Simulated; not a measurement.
**Liquid 72SiO2-16K2O-12SrO (mol %) at 1500 K (92 atoms): repeated cells from small to large**

Wanted: cost and convergence against size for liquid 72SiO2-16K2O-12SrO (mol %) at 1500 K (92 atoms).

Method: Kohn-Sham DFT, PBE, PAW (set soft_2), plane waves.

## Step 1: Set-up

The cell holds 92 atoms: 23 Si, 10 K, 4 Sr and 55 O. Cell: a = 11.292 Å, b = 11.292 Å, c = 11.292 Å, α = 90.0°, β = 90.0°, γ = 90.0°. 92 atoms (23 Si, 10 K, 4 Sr, 55 O) placed at random at 2.62 g/cm³, melted at 4000 K for 10 ps at fixed volume with the Morse and Coulomb pair potential with partial charges (Pedone, Malavasi, Menziani, Cormack and Segre, J. Phys. Chem. B 110, 11780 (2006)). Snapshot at the end of a hold of 10 ps at 1500 K and fixed volume.

Limits known from the start: The network of bonds at the start is that of the classical potential that made the cell, and needn't be the one that DFT or experiment would give.

## Step 2: Plane waves, typed cell on a dense mesh

The typed cell on a k-mesh is the yardstick: it samples like Γ on the cell repeated as often as the mesh has points along each axis. Its own convergence isn't tested.

Contents of input.yaml:

```yaml
crystal:
  lattice:
    - [11.2919, 0.0, 0.0]
    - [0.0, 11.2919, 0.0]
    - [0.0, 0.0, 11.2919]
  atoms:
    - { symbol: Si, position: [0.86682, 0.06474, 0.92956] }
    - { symbol: Si, position: [0.61863, 0.5154, 0.8635] }
    - { symbol: Si, position: [0.68101, 0.24884, 0.93725] }
    - { symbol: Si, position: [0.38264, 0.36384, 0.72846] }
    - { symbol: Si, position: [0.68264, 0.36166, 0.5076] }
    - { symbol: Si, position: [0.30517, 0.40835, 0.28923] }
    - { symbol: Si, position: [0.16482, 0.58746, 0.14257] }
    - { symbol: Si, position: [0.85781, 0.30037, 0.30164] }
    - { symbol: Si, position: [0.88995, 0.5555, 0.1904] }
    - { symbol: Si, position: [0.80358, 0.51487, 0.68816] }
    - { symbol: Si, position: [0.12186, 0.04431, 0.55857] }
    - { symbol: Si, position: [0.47365, 0.10985, 0.82786] }
    - { symbol: Si, position: [0.12297, 0.79922, 0.5161] }
    - { symbol: Si, position: [0.57459, 0.28638, 0.20386] }
    - { symbol: Si, position: [0.34197, 0.78782, 0.20813] }
    - { symbol: Si, position: [0.45103, 0.49791, 0.51244] }
    - { symbol: Si, position: [0.66658, 0.8457, 0.37564] }
    - { symbol: Si, position: [0.5806, 0.12958, 0.42158] }
    - { symbol: Si, position: [0.51056, 0.76266, 0.95389] }
    - { symbol: Si, position: [0.87514, 0.67649, 0.44711] }
    - { symbol: Si, position: [0.38957, 0.00962, 0.59162] }
    - { symbol: Si, position: [0.4015, 0.76487, 0.4563] }
    - { symbol: Si, position: [0.10218, 0.2773, 0.40964] }
    - { symbol: K, position: [0.03676, 0.33345, 0.74081] }
    - { symbol: K, position: [0.29154, 0.1449, 0.18168] }
    - { symbol: K, position: [0.19212, 0.91695, 0.8661] }
    - { symbol: K, position: [0.59335, 0.80204, 0.65753] }
    - { symbol: K, position: [0.96881, 0.08392, 0.17796] }
    - { symbol: K, position: [0.8895, 0.86468, 0.66423] }
    - { symbol: K, position: [0.92247, 0.42376, 0.96107] }
    - { symbol: K, position: [0.10776, 0.54944, 0.65919] }
    - { symbol: K, position: [0.19362, 0.16975, 0.879] }
    - { symbol: K, position: [0.85892, 0.16372, 0.65342] }
    - { symbol: Sr, position: [0.29131, 0.62374, 0.79226] }
    - { symbol: Sr, position: [0.57706, 0.5753, 0.2083] }
    - { symbol: Sr, position: [0.58246, 0.97259, 0.11166] }
    - { symbol: Sr, position: [0.81407, 0.7695, 0.9933] }
    - { symbol: O, position: [0.7687, 0.80366, 0.44684] }
    - { symbol: O, position: [0.54921, 0.78937, 0.44462] }
    - { symbol: O, position: [0.79566, 0.04083, 0.0466] }
    - { symbol: O, position: [0.36734, 0.44531, 0.40447] }
    - { symbol: O, position: [0.43408, 0.77999, 0.83863] }
    - { symbol: O, position: [0.21175, 0.28925, 0.32423] }
    - { symbol: O, position: [0.55967, 0.18262, 0.28103] }
    - { symbol: O, position: [0.32691, 0.92982, 0.23278] }
    - { symbol: O, position: [0.78885, 0.18174, 0.31127] }
    - { symbol: O, position: [0.61788, 0.26711, 0.07193] }
    - { symbol: O, position: [0.26011, 0.39546, 0.78132] }
    - { symbol: O, position: [0.39832, 0.23898, 0.76275] }
    - { symbol: O, position: [0.99638, 0.26099, 0.32274] }
    - { symbol: O, position: [0.82045, 0.20119, 0.90054] }
    - { symbol: O, position: [0.26163, 0.03449, 0.59048] }
    - { symbol: O, position: [0.40971, 0.63959, 0.53806] }
    - { symbol: O, position: [0.39546, 0.06387, 0.9375] }
    - { symbol: O, position: [0.2217, 0.71294, 0.18343] }
    - { symbol: O, position: [0.614, 0.85324, 0.94737] }
    - { symbol: O, position: [0.02045, 0.56315, 0.15096] }
    - { symbol: O, position: [0.4165, 0.69212, 0.30558] }
    - { symbol: O, position: [0.42672, 0.7798, 0.07948] }
    - { symbol: O, position: [0.48705, 0.45732, 0.79934] }
    - { symbol: O, position: [0.80109, 0.58677, 0.09792] }
    - { symbol: O, position: [0.5866, 0.61172, 0.96226] }
    - { symbol: O, position: [0.08997, 0.9269, 0.48432] }
    - { symbol: O, position: [0.88572, 0.41118, 0.21272] }
    - { symbol: O, position: [0.88199, 0.62856, 0.31521] }
    - { symbol: O, position: [0.66809, 0.39016, 0.23451] }
    - { symbol: O, position: [0.00694, 0.05923, 0.96943] }
    - { symbol: O, position: [0.13374, 0.75761, 0.653] }
    - { symbol: O, position: [0.41206, 0.40442, 0.61201] }
    - { symbol: O, position: [0.66658, 0.82503, 0.2417] }
    - { symbol: O, position: [0.25384, 0.77106, 0.45101] }
    - { symbol: O, position: [0.45908, 0.10967, 0.48478] }
    - { symbol: O, position: [0.5857, 0.16286, 0.86331] }
    - { symbol: O, position: [0.44845, 0.35139, 0.22402] }
    - { symbol: O, position: [0.58651, 0.45973, 0.47506] }
    - { symbol: O, position: [0.10482, 0.39064, 0.49405] }
    - { symbol: O, position: [0.80772, 0.3813, 0.44006] }
    - { symbol: O, position: [0.45388, 0.04309, 0.71767] }
    [... 8 atom lines left out ...]
    - { symbol: O, position: [0.74499, 0.39313, 0.64235] }
    - { symbol: O, position: [0.63442, 0.23988, 0.4904] }
    - { symbol: O, position: [0.804, 0.59912, 0.55978] }
    - { symbol: O, position: [0.68707, 0.38482, 0.91143] }
    - { symbol: O, position: [0.40212, 0.88818, 0.5653] }
    - { symbol: O, position: [0.63712, 0.99494, 0.42194] }
kpoints:
  mp_grid: { grid: [2, 2, 2] }
hamiltonian:
  xc: pbe
scf:
  occupations: { method: fermi_dirac, width: 0.129 }
output:
  forces: true
  stress: true
  populations: true
  dos:
    method: { smearing: { sigma: 0.15 } }
    de: 0.1
    projected: { site_lists: { K: [K], O: [O], Si: [Si], Sr: [Sr] } }
  eigenvalues: true
```

Launch:

```console
$ dft run input.yaml --threads 5 --pin off --max-ram 81920MiB --backend cuda --events-out ev --progress --plain --runs-dir out
```

Numbers of over 12 decimals in the logs are rounded to 6 here.

What it wrote:

```text
band count auto-derived: 373 (N_el = 552.0; filled up to band 276; 368 by the electrons, moments and atoms)
Engine: dft, x86_64-unknown-linux-gnu
Pseudopotentials: kind: paw
Pseudopotential: Si, paw, valence charge 4, recommended cutoff 420 eV (normal), Si.paw
Pseudopotential: K, paw, valence charge 9, recommended cutoff 420 eV (normal), K.paw
Pseudopotential: Sr, paw, valence charge 10, recommended cutoff 420 eV (normal), Sr.paw
Pseudopotential: O, paw, valence charge 6, recommended cutoff 420 eV (normal), O.paw
[... 5 lines on functional and potentials left out ...]
concurrent solve slots: 4 of 5 are kept, ahead of what memory takes: no pass of the eigensolver takes more rounds on 4
device memory: the entry about to start is reckoned to put 17.8 GiB on a device that reports 77.1 GiB free
GPU FFT provider: cuFFT
GPU libraries: cuBLAS 13.8.2, cuFFT 12.4.0, cuSOLVER 12.3.4
Crystal: 92 atoms, lattice volume = 1439.796 Å³
Basis set: ecut = 420 eV, 28257 PW (Γ), exchange–correlation on 160×160×160 points (8 copies of the dense FFT grid, shifted against one another)
Bands: 373, of which v1, the nominal top of the filled ones, is band 276 counted from 1 (275 counted from 0)
Symmetry: 1 space group operations
Space group: P1 (ITA 1), of the structure as read, at distance tolerance 1.1e-4 Å
k-points: 8
[... 9 lines on functional and potentials left out ...]
Initial density: superposition of atomic densities (neutral atoms: chi_scale 0, normalization atom), corrected by the library's trained network
Initial wavefunctions: pseudopotential atomic-orbital guess
GPU buffer pool allocated for 512000 grid points (all kernels)
GPU transforms: local potential and band sums: pruned to the plane-wave sphere, on 75×75×75
Functional: x = pbe(κ = 0.804, μ = 0.219515), c = pbe(β = 0.066725)
SCF iter   1: F=—  HF=-75463.516856 eV  |F-HF|=—  |Δ(HF+E_count)|=         —  Δρ=2.87e-3  dr2=2.26e-1  ethr=1.77e-3  ⟨swp⟩=10.4  Hψ=17501  notcnv=0  defer=322
preconditioner: auto → Resta (q_TF=auto, 2.325 Å⁻¹)  ε∞=3.1  [insulator: Δε(μ)=2.094 eV  Ē_g=15.300 eV  σ=0.129 eV  W_gap=1.00  n_scr=304 (ndim 8)  ℏωp=22.4 eV  f_vac=0.169  D(μ)=0.01/eV (n_scr^D=0)  ε∞_Penn≈3.1]
SCF iter   2: F=—  HF=-75463.485276 eV  |F-HF|=—  |Δ(HF+E_count)|=   3.16e-2  Δρ=1.59e-3  dr2=5.61e-2  ethr=4.09e-5  ⟨swp⟩=2.0  Hψ=5104  notcnv=0  defer=339
SCF iter   3: F=—  HF=-75463.479276 eV  |F-HF|=—  |Δ(HF+E_count)|=   6.00e-3  Δρ=8.07e-4  dr2=1.81e-2  ethr=1.02e-5  ⟨swp⟩=2.0  Hψ=4067  notcnv=0  defer=339
SCF iter   4: F=—  HF=-75463.476055 eV  |F-HF|=—  |Δ(HF+E_count)|=   3.22e-3  Δρ=2.77e-4  dr2=1.46e-3  ethr=3.27e-6  ⟨swp⟩=2.0  Hψ=4099  notcnv=0  defer=339
SCF iter   5: F=—  HF=-75463.477359 eV  |F-HF|=—  |Δ(HF+E_count)|=   1.30e-3  Δρ=1.66e-4  dr2=3.73e-4  ethr=2.64e-7  ⟨swp⟩=2.0  Hψ=5207  notcnv=0  defer=371
SCF iter   6: F=—  HF=-75463.477399 eV  |F-HF|=—  |Δ(HF+E_count)|=   3.91e-5  Δρ=4.67e-5  dr2=3.58e-5  ethr=6.77e-8  ⟨swp⟩=2.0  Hψ=4305  notcnv=0  defer=371
SCF iter   7: F=—  HF=-75463.477017 eV  |F-HF|=—  |Δ(HF+E_count)|=   3.81e-4  Δρ=2.90e-5  dr2=1.16e-5  ethr=6.49e-9  ⟨swp⟩=3.0  Hψ=4570  notcnv=0  defer=371
SCF iter   8: F=—  HF=-75463.477022 eV  |F-HF|=—  |Δ(HF+E_count)|=   4.36e-6  Δρ=9.90e-6  dr2=1.67e-6  ethr=2.10e-9  ⟨swp⟩=2.8  Hψ=4181  notcnv=0  defer=371
SCF iter   9: F=—  HF=-75463.477023 eV  |F-HF|=—  |Δ(HF+E_count)|=   1.80e-6  Δρ=4.66e-6  dr2=3.45e-7  ethr=3.03e-10  ⟨swp⟩=3.0  Hψ=4146  notcnv=0  defer=371
SCF iter  10: F=-75463.477024 eV  HF=-75463.477024 eV  |F-HF|=4.09e-8  |Δ(HF+E_count)|=   2.53e-7  Δρ=2.54e-6  dr2=9.69e-8  ethr=1.81e-11  ⟨swp⟩=15.8  Hψ=17327  notcnv=0
SCF 1 converged in 10 iterations: F = -75463.477024 eV  dr2 = 9.69e-8
  greatest PAW one-centre occupation: 0.988 electrons in one spin orbital (limit 2), on the K atom at site 30 (counted from 0), in its partial waves of l = 0
SCF converged after 10 iterations
Free energy (F): -75463.477024 eV
Harris-Foulkes:  -75463.477024 eV  (|F-HF|=4.09e-8)
Internal energy: -75463.473462 eV  (E = F + TS)
E sigma→0 (E₀):  -75463.475243 eV
Entropy (-TS):   -0.003562 eV (-0.039 meV/atom)
Fermi energy:    5.820753 eV
--- Per-component energies (eV) ---
  E_band       = -3035.683434
  E_kinetic    = 14409.940000
  E_local      = -39690.509275  (includes V_loc(G=0)·N_el)
  E_nonlocal   = 4152.666168
  E_hartree    = 14632.533750
  E_xc         = -7439.779960
  E_vxc        = -8639.476777  (∫ρ·V_xc dr)
  E_paw        = -39138.143378  (= ΣΔE_a)
  E_vpaw       = -2533.508061  (= ΣTr[D̂ρ^β])
  E_aug_tail   = 0.139671  (compensation charges beyond the density's cutoff)
  E_ewald      = -22390.320437
  E_smearing   = -0.003562  (= −TS)
  E_closure    = 0.000000  (closes the sum)
  Σ components = -75463.477024   (vs F -75463.477024, Δ=0.00e0)
--- Forces (eV/Å), atoms counted from 1 ---
  atom   1  Si     3.69467062     5.94129617     9.31424925
  atom   2  Si    -3.48849703    -3.77713641    -1.50155520
  atom   3  Si    -0.71549939    -2.58234730     1.91560895
  atom   4  Si    -0.30226356     1.88508430     9.07588912
  atom   5  Si     5.50587566     4.76024625    -0.42318309
  atom   6  Si     0.28605418    -4.46661772    -0.00147106
  atom   7  Si    -0.86414318     0.84670709     0.90266136
  atom   8  Si    -1.60691242     2.56901809     3.40481312
  atom   9  Si     0.96674742    -3.88931723     5.25259350
  atom  10  Si    -3.13693687     2.58621322    -2.77860838
  atom  11  Si     3.31528207     0.08255972    -2.29517820
  atom  12  Si    -8.90536601     2.56639257     3.20854774
  atom  13  Si     2.66489149    -4.70519054     0.93197848
  atom  14  Si     2.90578482     7.48089494    -1.87752423
[...]
atom  91  O      2.28038193   -12.96028412    -3.38628974
  atom  92  O      1.35315266    -0.54409365    -0.75902243
  max |Σ_I F_I| component: 1.33e-4 eV/Å
--- Stress (GPa, compression-positive) ---
        6.424835       0.867234       2.406586
        0.867235       7.178166       1.453827
        2.406589       1.453827       9.449001
  P = ⅓ Tr σ = 7.6840 GPa (76.840 kbar)
--- Band table (eV; the first three rows and the last of 8) ---
  k-point 0: bands = ["-30.9927", "-30.5604", "-29.5505", "-29.0764", [... 357 levels ...], "12.5771", "12.6071", "12.6363", "12.6549", "12.7282", "12.7431", "12.7946", "12.8460", "12.8857", "12.8932", "12.9433", "12.9989"]
[...]
--- Löwdin populations: 92 sites ---
  site symbol       q [e]
     0     Si      2.4181
     1     Si      2.3311
     2     Si      2.2625
[...]
91      O      6.8156
  spilling = 0.012396 (of n_electrons = 552.000000)
```

Wall time 4.9 s (1 × NVIDIA H100 80GB HBM3 with 5 threads of AMD EPYC 7R13 (Zen 3), shared host); peak memory 2.1 GiB; 13 s of CPU time.

In the SCF lines HF is the Harris–Foulkes energy and dr2 the Hartree energy of the density residual, in eV; the loop may stop once dr2 is under the threshold and the program's other checks hold. Hψ counts applications of the Hamiltonian.

That memory is the host's; the program planned up to 17.8 GiB on the GPU.

Read from the output:

```yaml
free_energy: -75463.4770 eV
free_energy_per_atom: -820.2552 eV/atom
scf_cycles: 10
pressure: 7.684 GPa
r_m_s_force_component: 2.96 eV/Å
longest_force: 14.52 eV/Å
fermi_energy: 5.821 eV
spacing_of_highest_filled_and_lowest_empty_level: 1.726 eV
spilling_of_the_projection: 0.0124
```

The r.m.s. force component of 3.0 eV/Å sets the scale for the differences below.

## Step 3: Plane waves, 92 atoms

The typed cell is solved at Γ alone, the coarsest sampling of the series.

input.yaml, the sections that differ from step 2:

```yaml
kpoints:
  mp_grid: { grid: [1, 1, 1] }
output:
  forces: true
  eigenvalues: true
# crystal, hamiltonian, scf: as in step 2
```

Elapsed: 1.9 s, on 1 × NVIDIA H100 80GB HBM3 with 5 threads; peak memory 1.1 GiB; 2.6 s of CPU time.

That memory is the host's; the program planned up to 4.4 GiB on the GPU.

It converged in 11 SCF cycles; the log is left out.

The energy lies 0.517 meV/atom above the dense-mesh reference.

## Step 4: Support functions, 92 atoms

The typed cell is solved at Γ alone, now in support functions.

This step: Kohn-Sham DFT, PBE, PAW (set soft_2), localised support functions (medium).

Edit input.yaml of step 3 so:

```diff
@@ -13,2 +13,4 @@
   occupations: { method: fermi_dirac, width: 0.129 }
+  eigensolver: { kind: { support_functions: { accuracy: medium } } }
+  max_iter: 150
 output:
```

It took 8.7 s on 1 × NVIDIA H100 80GB HBM3 with 5 threads; peak memory 1.2 GiB.

That memory is the host's; the program planned up to 4.5 GiB on the GPU.

The program notes that the band table was not solved further than the SCF left it and it switched symmetry off.

It converged in 14 SCF cycles; the log is left out.

The energy lies 3.77 meV/atom below the dense-mesh reference, and 4.3 meV/atom below plane waves of the same size, an offset between the two bases that leaves the sampling error alike.

## Step 5: Plane waves, 736 atoms

The cell is repeated and solved at Γ in plane waves, whose cost grows towards the cube of the size.

This step: Kohn-Sham DFT, PBE, PAW (set soft_2), plane waves.

input.yaml, the sections that differ from step 4:

```yaml
crystal:
  lattice:
    - [11.2919, 0.0, 0.0]
    - [0.0, 11.2919, 0.0]
    - [0.0, 0.0, 11.2919]
  atoms:
    [... the 92 atom lines of step 2 ...]
  supercell: [2, 2, 2]
scf:
  occupations: { method: fermi_dirac, width: 0.129 }
# kpoints, hamiltonian, output: as in step 4
```

The job ended after 27 s (1 × NVIDIA H100 80GB HBM3 with 5 threads; peak memory 2.7 GiB; 38 s of CPU time).

That memory is the host's; the program planned up to 68.6 GiB on the GPU.

The program repeats the typed cell 2×2×2 times, 736 atoms in all; totals in the log are those of the whole repeated cell, and force differences are taken after averaging over the copies of each atom.

It converged in 11 SCF cycles; the log is left out.

This repeat at Γ samples the very k-points of the reference's mesh, so the two must agree.

The energy lies 0 meV/atom below the dense-mesh reference.

## Step 6: Support functions, 736 atoms

The repeated cell is solved at Γ in support functions.

This step: Kohn-Sham DFT, PBE, PAW (set soft_2), localised support functions (medium).

Edit input.yaml of step 5 so:

```diff
@@ -14,2 +14,5 @@
   occupations: { method: fermi_dirac, width: 0.129 }
+  eigensolver: { kind: { support_functions: { accuracy: medium } } }
+  mixing: { beta: 0.2 }
+  max_iter: 150
 output:
```

Run time: 31 s. Hardware: 1 × NVIDIA H100 80GB HBM3 with 5 threads; peak memory 3.4 GiB; 52 s of CPU time.

That memory is the host's; the program planned up to 22.5 GiB on the GPU.

The program repeats the typed cell 2×2×2 times, 736 atoms in all; totals in the log are those of the whole repeated cell, and force differences are taken after averaging over the copies of each atom.

It converged in 20 SCF cycles; the log is left out.

The energy lies 4.47 meV/atom below the dense-mesh reference, and 4.5 meV/atom below plane waves of the same size, an offset between the two bases that leaves the sampling error alike.

## Step 7: Support functions, 2484 atoms

The repeated cell is solved at Γ in support functions.

Edit input.yaml of step 6 so:

```diff
@@ -7,3 +7,3 @@
     [... the 92 atom lines of step 2 ...]
-  supercell: [2, 2, 2]
+  supercell: [3, 3, 3]
 kpoints:
```

Run time: 2 min. Hardware: 1 × NVIDIA H100 80GB HBM3 with 5 threads; peak memory 7.4 GiB; 2.6 min of CPU time.

That memory is the host's; the program planned up to 58.8 GiB on the GPU.

The program repeats the typed cell 3×3×3 times, 2484 atoms in all; totals in the log are those of the whole repeated cell, and force differences are taken after averaging over the copies of each atom.

It converged in 23 SCF cycles; the log is left out.

The energy lies 4.42 meV/atom below the dense-mesh reference.

[end of part 1 of 2]

[Logs are printed without paths, hosts, clocks, repeated set-up lines and the standing remarks that a program may print on its own settings, such as how far it seeks lower states.]

[Hosts, paths, dates, database ids (printed as entryN), source tags and the programs' standing remarks are cut or masked in the printed files.]
